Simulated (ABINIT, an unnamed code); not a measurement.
# Germanium (Fd-3m): zone-centre phonons

Wanted: the vibrations of Germanium (Fd-3m) at Γ, by two programs.

Program: ABINIT 10.8.3. Level of theory: DFT LDA, scalar-relativistic, plane waves, PseudoDojo norm-conserving pseudopotentials. Results are calculated unless marked as measured.

## Step 1: The starting structure

The structure is cubic, space group Fd-3m (No. 227). The conventional cell has a = 5.621 Å, b = 5.621 Å, c = 5.621 Å, α = 90.00°, β = 90.00°, γ = 90.00°. Ge has 4 Ge at 2.43 Å nearest.

## Step 2: Relaxation

The harmonic expansion needs vanishing forces, and a free crystal bears no stress, so cell and atoms are brought to rest. Stress is more sensitive to the basis than forces are: the last 3 Ha under the cutoff are smoothed with ecutsm, and the cutoff is raised above that of the later runs.

The starting cell comes from a relaxation made beforehand in the unnamed code (LDA, PseudoDojo NC).

Contents of relax.abi:

```
# relaxation
ionmov 2
optcell 2
dilatmx 1.08
ntime 40
tolmxf 1.0d-05
tolvrs 1.0d-14
prtwf 0
prtden 0
chksymtnons 0

# basis, mesh and filling
ecut 43.0
ecutsm 3.0
ngkpt 12 12 12
nshiftk 1
shiftk 0.0 0.0 0.0
istwfk *1
occopt 7
tsmear 0.01
nband 21
nstep 100
diemac 1000000.0
prtebands 0
prtgsr 0
useylm 1

# cell and atoms
acell 3*1.0 Angstrom
rprim 
    0.0 2.810432411 2.810432411
    2.810432411 0.0 2.810432411
    2.810432411 2.810432411 0.0
ntypat 1
znucl 32
natom 2
typat 1 1
xred 
    0.0 0.0 0.0
    0.25 0.25 0.25
pp_dirpath "./pseudo"
pseudos "Ge.upf"
```

Command:

```
OMP_NUM_THREADS=1 mpirun -n 4 abinit relax.abi > relax.log
```

Numbers of over 12 decimals in the logs are rounded to 6 here.

relax.abo, the main output file:

```text
[banners, grids, parts of the stress and lines that vanish by symmetry left out]
- input  file    -> relax.abi
- output file    -> relax.abo
- root for input  files -> relaxi
[...]
Symmetries : space group Fd -3 m (#227); Bravais cF (face-center cubic)
[...]
mpw =        5118          nfft =      110592          nkpt =          72
[...]
== DATASET  1 ==================================================================
[...]
cutoff_energies: {ecut:  43.0, pawecutdg:  -1.0, }
[...]
ETOT  1  -177.25787107211    -1.773E+02 9.147E-01 1.809E+01
 ETOT  2  -178.46707869063    -1.209E+00 9.563E-02 3.396E+01
 ETOT  3  -178.46963904981    -2.560E-03 3.063E-02 8.260E+00
 ETOT  4  -178.47019054507    -5.515E-04 1.628E-03 9.607E-01
 ETOT  5  -178.47026865051    -7.811E-05 3.610E-04 3.977E-03
[...]
At SCF step   10       vres2   =  3.54E-15 < tolvrs=  1.00E-14 =>converged.
[...]
sigma(1 1)= -1.34782595E-06  sigma(3 2)=  0.00000000E+00
  sigma(2 2)= -1.34782595E-06  sigma(3 1)=  0.00000000E+00
  sigma(3 3)= -1.34782595E-06  sigma(2 1)=  0.00000000E+00
[...]
convergence: {deltae: -1.421E-13, res2:  3.540E-15, residm:  1.970E-05, diffor: null, }
etotal    :  -1.78470269E+02
[...]
ETOT  1  -178.47026874110    -1.785E+02 8.084E-06 6.139E-03
[...]
At SCF step    8       vres2   =  2.63E-16 < tolvrs=  1.00E-14 =>converged.
[...]
sigma(1 1)= -1.05406002E-06  sigma(3 2)=  0.00000000E+00
  sigma(2 2)= -1.05406002E-06  sigma(3 1)=  0.00000000E+00
  sigma(3 3)= -1.05406002E-06  sigma(2 1)=  0.00000000E+00
[...]
convergence: {deltae: -2.302E-11, res2:  2.626E-16, residm:  2.913E-07, diffor: null, }
etotal    :  -1.78470269E+02
[...]
ETOT  1  -178.47026426039    -1.785E+02 2.296E-07 7.916E-02
[...]
ETOT  7  -178.47026919285     1.680E-11 7.792E-09 1.111E-12
 ETOT  8  -178.47026919286    -1.359E-11 1.562E-08 3.359E-15
 At SCF step    8       vres2   =  3.36E-15 < tolvrs=  1.00E-14 =>converged.
[...]
sigma(1 1)= -8.51313881E-10  sigma(3 2)=  0.00000000E+00
  sigma(2 2)= -8.51313884E-10  sigma(3 1)=  0.00000000E+00
  sigma(3 3)= -8.51313891E-10  sigma(2 1)=  0.00000000E+00
[...]
convergence: {deltae: -1.359E-11, res2:  3.359E-15, residm:  1.562E-08, diffor: null, }
etotal    :  -1.78470269E+02
[...]
At Broyd/MD step   3, gradients are converged :
[...]
sigma(1 1)= -8.51313881E-10  sigma(3 2)=  0.00000000E+00
  sigma(2 2)= -8.51313884E-10  sigma(3 1)=  0.00000000E+00
  sigma(3 3)= -8.51313891E-10  sigma(2 1)=  0.00000000E+00
[...]
- sigma(1 1)= -2.50465191E-05  sigma(3 2)=  0.00000000E+00
- sigma(2 2)= -2.50465192E-05  sigma(3 1)=  0.00000000E+00
- sigma(3 3)= -2.50465194E-05  sigma(2 1)=  0.00000000E+00
[...]
fcart     -3.9601948619E-31  1.9800974309E-31 -1.9800974309E-31
           strten     -8.5131388050E-10 -8.5131388397E-10 -8.5131389091E-10
================================================================================

[key lines of the parts left out:]
pressure_GPa:   2.5047E-05
Total energy (etotal) [Ha]= -1.78470269192863E+02
```

It took 2.5 min on 4 MPI ranks of Arm Neoverse V1, shared host.

Little changed from the start: no atom moved by 0.005 Å and no cell edge by 0.1 %.

Numbers from this step:

```
volume per atom   : 22.21 Å³
pressure          : 2.50e-5 GPa
gap on the k-mesh : 0 eV
```

## Step 3: Self-consistent run for the response

First-order wavefunctions inherit every error of the ground state, hence the very tight tolvrs. Occupations are smeared.

Contents of gs.abi:

```
# ground state
tolvrs 1.0d-16
prtden 1
prtwf 1

# basis, mesh and filling
ecut 35.0
ngkpt 12 12 12
nshiftk 1
shiftk 0.0 0.0 0.0
istwfk *1
occopt 7
tsmear 0.01
nband 21
nstep 100
diemac 1000000.0
prtebands 0
prtgsr 0
useylm 1

# cell and atoms
acell 3*1.0 Angstrom
rprim 
    0.0 2.810954027 2.810954027
    2.810954027 0.0 2.810954027
    2.810954027 2.810954027 0.0
ntypat 1
znucl 32
natom 2
typat 1 1
xred 
    0.0 0.0 0.0
    0.25 0.25 0.25
pp_dirpath "./pseudo"
pseudos "Ge.upf"
```

Command:

```
OMP_NUM_THREADS=1 mpirun -n 4 abinit gs.abi > gs.log
```

gs.abo, the main output file:

```text
[banners, grids, parts of the stress and lines that vanish by symmetry left out]
- input  file    -> gs.abi
- output file    -> gs.abo
- root for input  files -> gsi
[...]
Symmetries : space group Fd -3 m (#227); Bravais cF (face-center cubic)
[...]
mpw =        2996          nfft =       91125          nkpt =          72
[...]
== DATASET  1 ==================================================================
[...]
cutoff_energies: {ecut:  35.0, pawecutdg:  -1.0, }
[...]
ETOT  1  -177.43095142639    -1.774E+02 9.088E-01 9.903E+00
 ETOT  2  -178.46783970491    -1.037E+00 4.459E-02 1.419E+01
 ETOT  3  -178.46905941689    -1.220E-03 1.019E-02 3.024E+00
 ETOT  4  -178.46928881572    -2.294E-04 3.832E-03 1.823E-01
 ETOT  5  -178.46930528057    -1.646E-05 1.556E-03 9.557E-04
[...]
ETOT 10  -178.46930538368     4.889E-12 7.986E-05 1.438E-15
 ETOT 11  -178.46930538369    -6.651E-12 4.369E-05 7.558E-18
 At SCF step   11       vres2   =  7.56E-18 < tolvrs=  1.00E-16 =>converged.
[...]
sigma(1 1)=  6.66946782E-05  sigma(3 2)=  0.00000000E+00
  sigma(2 2)=  6.66946782E-05  sigma(3 1)=  0.00000000E+00
  sigma(3 3)=  6.66946782E-05  sigma(2 1)=  0.00000000E+00
[...]
convergence: {deltae: -6.651E-12, res2:  7.558E-18, residm:  4.369E-05, diffor: null, }
etotal    :  -1.78469305E+02
[...]
sigma(1 1)=  6.66946782E-05  sigma(3 2)=  0.00000000E+00
  sigma(2 2)=  6.66946782E-05  sigma(3 1)=  0.00000000E+00
  sigma(3 3)=  6.66946782E-05  sigma(2 1)=  0.00000000E+00
[...]
- sigma(1 1)=  1.96222518E+00  sigma(3 2)=  0.00000000E+00
- sigma(2 2)=  1.96222518E+00  sigma(3 1)=  0.00000000E+00
- sigma(3 3)=  1.96222518E+00  sigma(2 1)=  0.00000000E+00
[...]
fcart      4.4552192173E-31 -2.2276096086E-31 -2.4751217874E-31
           strten      6.6694678202E-05  6.6694678202E-05  6.6694678202E-05
================================================================================

[key lines of the parts left out:]
pressure_GPa:  -1.9622E+00
```

Elapsed: 56 s, on 4 MPI ranks.

This step gave:

- pressure: -1.962 GPa

The cell stands at -2.0 GPa: the relaxation ran with a smoothed and higher cutoff, and the difference is a stress of the finite basis.

(Part 1 of 3 ends here.)

[Host names and launcher messages were left out of these logs when they were recorded.]

[Logs are printed without paths, hosts, clocks, repeated set-up lines and the standing remarks that a program may print on its own settings, such as how far it seeks lower states.]

[Hosts, paths, dates, database ids (printed as entryN), source tags and the programs' standing remarks are cut or masked in the printed files.]
